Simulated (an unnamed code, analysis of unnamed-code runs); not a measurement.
# Capture and optical transitions at V_O in MgO (Fm-3m) (+2/+1)

Aim: the energy curves of two charge states of V_O in MgO (Fm-3m) along the line between their structures, and what follows for transitions and capture. Model: a cell of 54 host atoms with 1 O taken out, both states relaxed beforehand.

Method: plane-wave PAW DFT, PBEsol; two charge states of a defect supercell on the line between their minima, with what follows for optical transitions and capture, in the unnamed code.

Report form: the programs' logs are mostly left out.

## 1. Starting point

The cell holds 53 atoms: 27 Mg and 26 O. Its edges and angles: a = 8.941 Å, b = 8.941 Å, c = 8.941 Å, α = 60.0°, β = 60.0°, γ = 60.0°. It derives from MgO (space group Fm-3m). Nearest the centre at fractional (0.500, 0.500, 0.500): Mg32 at 2.21 Å, Mg44 at 2.21 Å, Mg28 at 2.21 Å, Mg50 at 2.21 Å, Mg34 at 2.22 Å, Mg46 at 2.22 Å, O26 at 2.95 Å, O10 at 2.95 Å. The cell carries charge +1.

Screening for the image-charge correction: ε∞ = 3.24, ε0 = 10.37, from a response run on this crystal (DFPT, PBEsol) at that run's own cell.

The cell's shortest repeat is 8.9 Å.

Found beforehand by place-levels on the two relaxed states: the level (+2/+1) lies 1.47 eV above the valence top of a gap of 4.62 eV (PBEsol). Its points were sampled on a finer mesh than the zone-centre runs below, since the zone centre alone misses the host's energy in this cell.

## 2. Charge +1 at its own minimum

This point is the zero of the line: the relaxed structure of the state that holds the electron.

cc2.qp1_M1.l0/input.yaml

```yaml
crystal:
  lattice:
    - [0.0, 6.32229854, 6.32229854]
    - [6.32229854, 0.0, 6.32229854]
    - [6.32229854, 6.32229854, 0.0]
  atoms:
    - { symbol: Mg, position: [9.74229e-06, 8.5823e-07, 0.00050463153] }
    - { symbol: O, position: [0.16647111372, 0.16645273901, 0.16696418828] }
    - { symbol: Mg, position: [7.73886e-06, -1.3784e-07, 0.33343218382] }
    - { symbol: O, position: [0.16647081087, 0.16645446938, 0.50113010311] }
    - { symbol: Mg, position: [9.35984e-06, 4.8097e-07, 0.66758288844] }
    - { symbol: O, position: [0.16553978362, 0.16552545684, 0.83497625225] }
    - { symbol: Mg, position: [1.166561e-05, 0.33292127047, 0.00050529283] }
    - { symbol: O, position: [0.16646770145, 0.50062052057, 0.16696324276] }
    - { symbol: Mg, position: [0.00052406824, 0.33316020687, 0.3336684702] }
    - { symbol: O, position: [0.1695551337, 0.49999765298, 0.50050420284] }
    - { symbol: Mg, position: [1.23251e-05, 0.33292204426, 0.66758110585] }
    - { symbol: O, position: [0.16956208053, 0.49999488034, 0.83095526811] }
    - { symbol: Mg, position: [1.268744e-05, 0.66707814804, 0.00050439959] }
    - { symbol: O, position: [0.16553671882, 0.83446985998, 0.16603390728] }
    - { symbol: Mg, position: [1.198193e-05, 0.66707413335, 0.33342951556] }
    - { symbol: O, position: [0.16955693847, 0.83045168039, 0.50050752562] }
    - { symbol: Mg, position: [-0.00050083689, 0.66683592255, 0.66734176855] }
    - { symbol: O, position: [0.16553597912, 0.83447089936, 0.8349808648] }
    - { symbol: Mg, position: [0.33293459441, -3.86221e-06, 0.00050615454] }
    - { symbol: O, position: [0.5006376654, 0.1664565929, 0.16696242878] }
    - { symbol: Mg, position: [0.33317344881, 0.00051354118, 0.33366696118] }
    - { symbol: O, position: [0.50001200818, 0.16954223631, 0.50050543827] }
    - { symbol: Mg, position: [0.33293486468, -3.33959e-06, 0.66758197864] }
    - { symbol: O, position: [0.50001268836, 0.16954425992, 0.83095881149] }
    - { symbol: Mg, position: [0.33317256366, 0.33316009439, 0.00101956736] }
    - { symbol: O, position: [0.50000935284, 0.49999894683, 0.17004821168] }
    - { symbol: Mg, position: [0.33317296278, 0.33315994107, 0.33366713453] }
    - { symbol: Mg, position: [0.32502548274, 0.32501323265, 0.67548585463] }
    - { symbol: O, position: [0.50000985306, 0.49999825022, 0.83096007379] }
    - { symbol: Mg, position: [0.33293557205, 0.66707263822, 0.00050827313] }
    - { symbol: O, position: [0.500012456, 0.83045180461, 0.17005149687] }
    - { symbol: Mg, position: [0.32502622351, 0.67498229772, 0.32552083826] }
    - { symbol: O, position: [0.50001188932, 0.83045067796, 0.50050532845] }
    - { symbol: Mg, position: [0.32502594559, 0.67498510435, 0.67548875763] }
    - { symbol: O, position: [0.49938683999, 0.83353880236, 0.83404613192] }
    - { symbol: Mg, position: [0.66708861794, -1.58631e-06, 0.0005047228] }
    - { symbol: O, position: [0.83448360224, 0.16552443376, 0.1660326941] }
    - { symbol: Mg, position: [0.66708666771, -1.97646e-06, 0.33342840724] }
    - { symbol: O, position: [0.83046418067, 0.16954388562, 0.50050795619] }
    - { symbol: Mg, position: [0.66684676789, -0.00051609518, 0.66734419265] }
    - { symbol: O, position: [0.83448532876, 0.16552544465, 0.83497805969] }
    - { symbol: Mg, position: [0.66708436546, 0.33292486989, 0.00050789022] }
    - { symbol: O, position: [0.83046786214, 0.49999473001, 0.17004911703] }
    - { symbol: Mg, position: [0.67499245518, 0.32501484372, 0.32552009916] }
    - { symbol: O, position: [0.83046376131, 0.49999707901, 0.50050499028] }
    - { symbol: Mg, position: [0.67499581377, 0.32501194958, 0.67549180607] }
    - { symbol: O, position: [0.8335540159, 0.49937096957, 0.83404619972] }
    - { symbol: Mg, position: [0.66685032007, 0.66683526712, -8.79645e-06] }
    - { symbol: O, position: [0.83448573295, 0.8344697591, 0.16603091422] }
    - { symbol: Mg, position: [0.67500052165, 0.67498021389, 0.32551771226] }
    - { symbol: O, position: [0.83355209353, 0.83353909022, 0.49988071206] }
    - { symbol: Mg, position: [0.6668506177, 0.6668351048, 0.66734501182] }
    - { symbol: O, position: [0.83355349656, 0.83353927936, 0.83404644667] }
  host:
    repeats: [3, 3, 3]
    atoms:
      - { symbol: Mg, position: [0.0, 0.0, 0.0] }
      - { symbol: O, position: [0.5, 0.5, 0.5] }
total_charge: 1
basis:
  ecutwfc: 420
  xc_grid: 2
hamiltonian:
  xc: pbesol
  pseudopotentials: { kind: paw, paw: { folder: soft_1 }, xc_functional: pbe }
kpoints:
  mp_grid: { grid: [1, 1, 1] }
magnetization:
  spin_polarized: true
  initial_magnetization: 1
  spin_locking: { lock_magnetization: hard }
scf:
  occupations: { method: fermi_dirac, width: 0.01 }
  max_iter: 100
output:
  forces: true
  charged_corrections:
    epsilon: 3.24
    static_epsilon: 10.37
    defect_position: [0.5, 0.5, 0.5]
  eigenvalues: true
checkpoint:
  read: "../qp1_M1.relax_smeared.run"
  write: "../cc2.qp1_M1.l0.run"
  compress: false
  write_wavefunctions: false
  write_every: 100000
```

Launch:

```
$ dft run input.yaml --threads 4 --pin off --max-ram 11304MiB --backend cpu --events-out ev --progress --plain --runs-dir out
```

It took 6.7 s on 4 threads of Arm Neoverse V1, shared host; peak memory 0.97 GiB; 25 s of CPU time.

## 3. The two energy curves

The two minima differ in many coordinates; the straight line between them reduces these to one, along which both energy curves can be drawn. Points beyond both ends test how harmonic the wells are.

Structures on the straight line R(λ) = R₀ + λ (R₁ − R₀), with the centre of mass held: λ = 0 is the minimum of charge +1, λ = 1 that of charge +2. Each run starts from a saved state.

One of them, charge +2, at λ = -0.5:

The input cc2.qp2.lm0.5/input.yaml repeats cc2.qp1_M1.l0/input.yaml but for the atoms, which stand at λ = -0.5, and these sections:

```yaml
total_charge: 2
output:
  forces: true
  charged_corrections:
    epsilon: 3.24
    static_epsilon: 10.37
    defect_position: [0.5, 0.5, 0.5]
checkpoint:
  read: "../qp2.relax_smeared.run"
  write: "../cc2.qp2.lm0.5.run"
  compress: false
  write_wavefunctions: false
  write_every: 100000
```

Left out against it: magnetization.

Wall time 4.5 s (4 threads); peak memory 0.69 GiB; 16 s of CPU time.

One of them, charge +1, moment 1, at λ = -0.5:

The input cc2.qp1_M1.lm0.5/input.yaml has the atoms of cc2.qp2.lm0.5/input.yaml; these sections differ:

```yaml
total_charge: 1
magnetization:
  spin_polarized: true
  initial_magnetization: 1
  spin_locking: { lock_magnetization: hard }
checkpoint:
  read: "../qp1_M1.relax_smeared.run"
  write: "../cc2.qp1_M1.lm0.5.run"
  compress: false
  write_wavefunctions: false
  write_every: 100000
```

The job ended after 8.2 s (4 threads; peak memory 0.98 GiB; 31 s of CPU time).

Energies over each state's lowest point (eV):

| λ | Q (amu½ Å) | charge +2 | charge +1, moment 1 |
| --- | --- | --- | --- |
| -0.5 | -0.555 | 1.1574 | 0.1268 |
| -0.25 | -0.277 | 0.8062 | 0.0316 |
| 0 | 0.000 | 0.5175 | 0.0000 |
| 0.25 | 0.277 | 0.2920 | 0.0314 |
| 0.5 | 0.555 | 0.1301 | 0.1248 |
| 0.75 | 0.832 | 0.0326 | 0.2792 |
| 1 | 1.109 | 0.0000 | 0.4933 |
| 1.25 | 1.387 | 0.0330 | 0.7654 |
| 1.5 | 1.664 | 0.1321 | 1.0939 |

The 18 points took 1.9 min together, 5.7 s each at the median.

On a common scale the upper curve is charge +2 with an electron at the conduction bottom, so its minimum is set 3.16 eV (gap less level) over that of charge +1.

## 4. Configuration-coordinate diagram

Each curve is fitted by a parabola E = ½ Ω² Q² through its own minimum; ħΩ is the phonon energy of the one effective mode and S = relaxation energy / ħΩ its Huang–Rhys factor.

ΔQ = 1.109 amu½ Å, ΔR = 0.237 Å, so the mode's mass is 21.9 amu.

| state | ħΩ (meV) | relaxation energy (eV) | S | largest miss of the parabola (meV) |
| --- | --- | --- | --- | --- |
| charge +2 | 59.2 | 0.518 | 8.75 | 3.3 |
| charge +1, moment 1 | 57.6 | 0.493 | 8.56 | 5.4 |

Move from the lower to the upper state's minimum by atom:

| atom | x (Å) | y (Å) | z (Å) | size |
| --- | --- | --- | --- | --- |
| Mg44 | -0.0810 | 0.0000 | 0.0000 | 0.0810 |
| Mg46 | 0.0000 | 0.0810 | 0.0000 | 0.0810 |
| Mg28 | 0.0000 | 0.0000 | -0.0810 | 0.0810 |
| Mg32 | 0.0000 | -0.0810 | 0.0000 | 0.0810 |
| Mg50 | 0.0000 | 0.0000 | 0.0810 | 0.0810 |
| Mg34 | 0.0810 | 0.0000 | 0.0000 | 0.0810 |
| O22 | 0.0240 | 0.0000 | 0.0240 | 0.0339 |
| O31 | 0.0000 | 0.0240 | -0.0240 | 0.0339 |
| O29 | -0.0240 | -0.0240 | 0.0000 | 0.0339 |
| O39 | 0.0240 | -0.0240 | 0.0000 | 0.0339 |
| O45 | 0.0000 | -0.0240 | -0.0240 | 0.0339 |
| O12 | -0.0240 | 0.0000 | 0.0240 | 0.0339 |

## 5. Vertical changes of charge, corrected

In an optical transition the ions can't follow, so only the electrons screen the change of charge; place-levels corrects the end points with that in mind.

cc2.vertical.yaml

```yaml
host:
  run: host.relax.run
states: [q0.relax_smeared.run, qp1_M1.relax_smeared.run, qp2.relax_smeared.run]
chemical_potentials:
  O:
    energy: -558.291301
    dataset: <sha256 of the dataset>
vertical:
  - { from: cc2.qp2.l1.run, to: cc2.qp1_M1.l1.run, alignment: { sites: { defect_position: [0.5, 0.5, 0.5] } } }
  - { from: cc2.qp1_M1.l0.run, to: cc2.qp2.l0.run, alignment: { sites: { defect_position: [0.5, 0.5, 0.5] } } }
epsilon: 3.24
static_epsilon: 10.37
geometry_from:
  cc2.qp2.l1.run: qp2.relax_smeared.run
  cc2.qp1_M1.l0.run: qp1_M1.relax_smeared.run
```

Launch:

```
$ dft place-levels cc2.vertical.yaml -- --threads 4 --pin off --max-ram 11304MiB
```

Wall time 0.25 s (4 threads).

These are zone-centre runs, so they carry the sampling error that the finer mesh removed from the level.

Vertical changes of charge, corrected (eV). The first two columns give the cost with the electron taken from or given to that edge; the vertical level is the first column, with its sign turned where an electron leaves. One-particle levels count from the valence top, with their correction in brackets; a star marks one that the program finds not clear of the host's bands.

| charges | cost, electron at the valence top | cost, electron at the conduction bottom | correction | one-particle level, first charge | second charge |
| --- | --- | --- | --- | --- | --- |
| +2 to +1 | 1.96 | -2.61 | -0.06 | 1.20 (-0.80) | 2.97 (+0.69) |
| +1 to +2 | 0.07 | 4.65 | 1.09 | 0.99 (-0.34) | -0.91 (-1.83) * |

## 6. Orbitals for the electron–phonon coupling

The coupling needs overlaps of orbitals at neighbouring structures, which the program takes from norm-conserving runs with a tight threshold. They are made at the minimum of charge +1, the less charged state, and at four steps along the line, two short and two twice as long. The cutoff is set under the files' recommended 1143 eV to save time; its effect on the coupling is not tested here.

The input cc2.nc0/input.yaml has the atoms of cc2.qp1_M1.l0/input.yaml; these sections differ:

```yaml
crystal:
  symmetry: { detect: false }
basis:
  xc_grid: 2
  ecutwfc: 820
hamiltonian:
  xc: pbesol
  pseudopotentials: { kind: nc }
scf:
  occupations: { method: fermi_dirac, width: 0.01 }
  max_iter: 120
  lower_state_search: "off"
  n_extra_bands: 74
  convergence: { dr2_threshold: "1.0e-12 eV" }
output:
  orbitals: { bands: [v30, c30], seedname: "../cc2.nc0" }
  eigenstates: { localisation: true }
checkpoint:
  write: "../cc2.nc0.run"
  compress: false
  write_wavefunctions: true
  write_every: 100000
```

Left out against it: crystal.host.

Launch:

```
$ dft run input.yaml --threads 4 --pin off --max-ram 11304MiB --backend cpu --events-out ev --progress --plain --runs-dir out
```

The job ended after 30 s (4 threads; peak memory 2.2 GiB; 2 min of CPU time).

Levels next to the filling edge (bands from 0):

| spin | band | energy (eV) | occupation | spread over (atoms) |
| --- | --- | --- | --- | --- |
| down | 206 | 7.417 | 1.00 | 14.4 |
| down | 207 | 7.418 | 1.00 | 14.7 |
| down | 208 | 7.418 | 1.00 | 14.5 |
| down | 209 | 7.810 | 1.00 | 27.4 |
| down | 210 | 7.810 | 1.00 | 27.4 |
| down | 211 | 7.810 | 1.00 | 27.3 |
| down | 212 | 10.671 | 0.00 | 15.7 |
| down | 213 | 13.144 | 0.00 | 50.5 |
| down | 214 | 14.960 | 0.00 | 27.1 |
| down | 215 | 14.960 | 0.00 | 26.2 |
| down | 216 | 14.960 | 0.00 | 26.2 |
| up | 207 | 7.413 | 1.00 | 14.5 |
| up | 208 | 7.413 | 1.00 | 14.3 |
| up | 209 | 7.803 | 1.00 | 27.2 |
| up | 210 | 7.803 | 1.00 | 27.1 |
| up | 211 | 7.803 | 1.00 | 27.0 |
| up | 212 | 9.354 | 1.00 | 13.5 |
| up | 213 | 12.948 | 0.00 | 52.3 |
| up | 214 | 14.503 | 0.00 | 17.0 |
| up | 215 | 14.503 | 0.00 | 16.1 |
| up | 216 | 14.503 | 0.00 | 16.2 |
| up | 217 | 15.348 | 0.00 | 42.0 |

The displaced runs:

| Q (amu½ Å) | outcome | energy less the first (meV) | time |
| --- | --- | --- | --- |
| -0.3285 | converged | 44.76 | 30 s |
| -0.1642 | converged | 11.25 | 29 s |
| 0.1642 | converged | 10.85 | 31 s |
| 0.3285 | converged | 43.62 | 33 s |

## 7. The coupling

The slope of the matrix element between the defect level and the band-edge states, along the line, is the coupling that drives capture.

cc2.yaml

```yaml
reference: cc2.nc0.orbitals
displaced: [cc2.nc1.orbitals, cc2.nc2.orbitals, cc2.nc3.orbitals, cc2.nc4.orbitals]
states: [v8, c8]
```

Launch:

```
$ dft overlap-orbitals cc2.yaml
```

The job ended after 0.23 s (4 threads).

W = d⟨defect|H|band⟩/dQ in eV amu⁻½ Å⁻¹, root mean square over the states named: the first spread-out states under and over the defect level, with partners within 0.06 eV, five at most; they need not be the host's band edges:

| carrier | spin | defect level | edge states | \|W\| | \|W\| with the projectors' correction | fit error | slope of the defect level (same unit) |
| --- | --- | --- | --- | --- | --- | --- | --- |
| hole | up | v1 | v2 v3 v4 | 1.7e-5 | 1.6e-5 | 3.5e-8 | 0.913 |
| electron | up | v1 | c1 | 0.281 | 0.287 | 4.6e-4 | 0.913 |

The largest couplings of the defect level to single states of the window: c1 (+3.59 eV) 0.29, c2 (+5.15 eV) 1.5e-4, c3 (+5.15 eV) 1.3e-4, c4 (+5.15 eV) 1.1e-4, v5 (-1.94 eV) 2.6e-5.

[end of part 1 of 2]

[Logs are printed without paths, hosts, clocks, repeated set-up lines and the standing remarks that a program may print on its own settings, such as how far it seeks lower states.]

[Hosts, paths, dates, database ids (printed as entryN), source tags and the programs' standing remarks are cut or masked in the printed files.]

[For some hosts the program warned that the k-mesh of the response run may be too coarse for force constants and the static dielectric constant; such warnings are not shown here.]
